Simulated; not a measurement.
**Gd in Fm-3m, not its usual structure: parallel and opposed starts**

Does Gd in Fm-3m, not its usual structure prefer parallel or opposed moments?

Method: PBEsol with U = 6 eV on Gd f; plane-wave spin-polarised DFT, collinear, default PAW files, self-consistent single point.

This is a report of a sequence of runs, with most program output left out.

This is not the structure that Gd takes at ambient pressure and room temperature (hexagonal, No. 194); it is a model or a phase of other conditions.

## (1) The structure

The structure is cubic, space group Fm-3m (No. 225). Conventional cell: a = 5.172 Å, b = 5.172 Å, c = 5.172 Å, α = 90.00°, β = 90.00°, γ = 90.00°. Nearest to Gd lie 12 Gd at 3.66 Å.

Coordinates:

```cif
data_structure
_symmetry_space_group_name_H-M 'P 1'
_symmetry_Int_Tables_number 1
_cell_length_a 3.6569
_cell_length_b 3.6569
_cell_length_c 3.6569
_cell_angle_alpha 60.000
_cell_angle_beta 60.000
_cell_angle_gamma 60.000
_cell_volume 34.58
loop_
_atom_site_label
_atom_site_type_symbol
_atom_site_fract_x
_atom_site_fract_y
_atom_site_fract_z
_atom_site_occupancy
Gd1 Gd 0.00000 0.00000 0.00000 1
```

## (2) Order 1, typed as ferro +

The first start has every moment pointing the same way.

Input file input.yaml:

```yaml
crystal:
  lattice:
    - [0.0, 2.5858190855, 2.5858190855]
    - [2.5858190855, 0.0, 2.5858190855]
    - [2.5858190855, 2.5858190855, 0.0]
  atoms:
    - { symbol: Gd, position: [0.0, 0.0, 0.0], spin: 7.0 }
magnetization:
  spin_polarized: true
kpoints:
  mp_grid: { grid: [16, 16, 16] }
hamiltonian:
  xc: pbesol
  hubbard: { sites: [{ species: Gd, l: f, u_eff: 6.0 }] }
scf:
  occupations: { method: fermi_dirac, width: 0.1 }
  lower_state_search: "off"
checkpoint:
  write: ground.run
  compress: false
  write_wavefunctions: false
  write_every: 100000
```

Started as:

```
$ dft run input.yaml --threads 2 --pin off --max-ram 5120MiB --backend cpu --events-out ev --progress --plain --runs-dir out
```

Elapsed: 11 s, on 2 threads of Arm Neoverse V2, shared host; peak memory 0.42 GiB.

Site moment by atom:

```csv
atom,site moment (μB)
Gd1,7.49
```

The run ends ferromagnetic, with moments up to 7.49 μB.

## (3) Run 2 (antiferro q=(0,1/2,1/2) +−)

Wavevectors q are in fractions of the reciprocal vectors of the first cell as typed.

Opposed moments come next; the k mesh has the same density, so that energies compare.

The cell is doubled to 2 atoms to hold this order.

input.yaml, the sections that differ from step 2:

```yaml
crystal:
  lattice:
    - [0.0, 2.5858190855, 2.5858190855]
    - [5.171638171, 0.0, 5.171638171]
    - [5.171638171, 2.5858190855, 2.5858190855]
  atoms:
    - { symbol: Gd, position: [0.0, 0.0, 0.0], spin: 7.0 }
    - { symbol: Gd, position: [0.0, 0.5, 0.0], spin: -7.0 }
kpoints:
  mp_grid: { grid: [16, 8, 16] }
output:
  write_density: true
  write_potential: true
  elf: true
  volumetric_format: npy
# magnetization, hamiltonian, scf, checkpoint: as in step 2
```

Elapsed: 37 s, on 2 threads; peak memory 0.92 GiB; 69 s of CPU time.

Site moment by atom:

```csv
atom,site moment (μB)
Gd1,7.32
Gd2,-7.32
```

The run ends antiferromagnetic, with moments up to 7.32 μB, 14.3 meV an atom above the first run in free energy.

## (4) Run 3 (antiferro q=(0,0,1/2) +−)

A self-consistent run from these starting moments shows which magnetic state they lead to.

This order needs a doubled cell of 2 atoms.

This run holds the same structure in another cell (b 7.314 → 3.657 Å, c 6.334 → 7.314 Å, α 30.0 → 60.0°, β 54.7 → 60.0°).

input.yaml, the sections that differ from step 3:

```yaml
crystal:
  lattice:
    - [0.0, 2.5858190855, 2.5858190855]
    - [2.5858190855, 0.0, 2.5858190855]
    - [5.171638171, 5.171638171, 0.0]
  atoms:
    - { symbol: Gd, position: [0.0, 0.0, 0.0], spin: 7.0 }
    - { symbol: Gd, position: [0.0, 0.0, 0.5], spin: -7.0 }
kpoints:
  mp_grid: { grid: [16, 16, 8] }
# magnetization, hamiltonian, scf, checkpoint: as in step 3
# output: removed
```

Wall time 25 s (2 threads); peak memory 0.91 GiB.

Site moment by atom:

```csv
atom,site moment (μB)
Gd1,7.38
Gd2,-7.38
```

The run ends antiferromagnetic, with moments up to 7.38 μB, 7.21 meV an atom above the first run in free energy.

## (5) The states side by side

Lowest of the starts tried; no proof of the ground state. Ranking, by row:

```csv
typed order,final state,order kept,energy over the lowest (meV an atom),energy (meV a magnetic atom),largest moment (μB),net moment (μB a cell),atoms
ferro +,ferromagnetic,yes,0,0,7.49,7.779,1
"antiferro q=(0,0,1/2) +-",antiferromagnetic,yes,7.207,7.207,7.377,0,2
"antiferro q=(0,1/2,1/2) +-",antiferromagnetic,yes,14.27,14.27,7.323,0,2
```

## (6) Against a Heisenberg model

Couplings from a run on the lowest state (constrained moments), the nearest shells, then any above a tenth of the largest J:

```csv
pair,distance (Å),mean J (meV),range within the shell (meV)
Gd–Gd,3.66,2.09,0
Gd–Gd,5.17,-0.430,0
Gd–Gd,6.33,-0.794,0
Gd–Gd,7.31,-0.541,0
Gd–Gd,8.18,0.0728,0
Gd–Gd,8.96,-0.140,0
Gd–Gd,9.68,0.130,0
Gd–Gd,10.34,-0.0452,0
```

With E = −Σ J e·e over ordered pairs, summed pair by pair out to 10.97 Å, the orders cost (meV a magnetic atom):

```csv
typed order,self-consistent,from the couplings
ferro +,0.0,0.0
"antiferro q=(0,0,1/2) +-",7.2,10.3
"antiferro q=(0,1/2,1/2) +-",14.3,23.6
```

## (7) What came out

```json
{
  "lowest state found": "ferromagnetic (typed ferro +)",
  "largest site moment in that state": "7.49 μB",
  "net moment a cell in that state": "7.78 μB",
  "next state": "antiferromagnetic, 7.21 meV a magnetic atom higher"
}
```

What this shows: Of the runs that finished, the ferromagnetic state from the start «ferro +» lies lowest, with moments up to 7.49 μB, 7.2 meV a magnetic atom below the next, an antiferromagnetic state. The moments on Gd change by no more than 3 % between the orders, so they keep their size. A coupling run on the lowest state with moments reads a negative rotation (-11 meV a cell at q = (0.00, 0.25, 0.25) of its cell, a point of a coarse mesh), so another order, collinear or not, may lie lower; for orders in the ranking the self-consistent energies outweigh this reading. The couplings rank the orders as the self-consistent runs do; the largest miss is 9.37 meV, on an order at 14.3 meV.

What this leaves open: Only free energies at a smearing of 0.1 eV are compared; with states at the Fermi level the differences shift at zero width. Only 3 distinct collinear end states were compared; further patterns, canted and longer-period orders are not in the ranking. The cell is a computed entry of a database, at its computed volume; whether it is the phase that this substance takes at low temperature was not checked, so the results belong to this structure alone. The program's own search for lower states was off in the run that this rests on. The 4f shell is half filled, so it carries no orbital moment to first order.

[Logs and program files are shortened in this print: banners, set-up blocks, solver, clock and traceback lines can be left out without a mark of their own.]

[Logs are printed without paths, hosts, clocks, repeated set-up lines and the standing remarks that a program may print on its own settings, such as how far it seeks lower states.]

[Hosts, paths, dates, database ids (printed as entryN), source tags and the programs' standing remarks are cut or masked in the printed files.]

[Where a cell is said to come from a database of computed structures, the database is the Materials Project.]
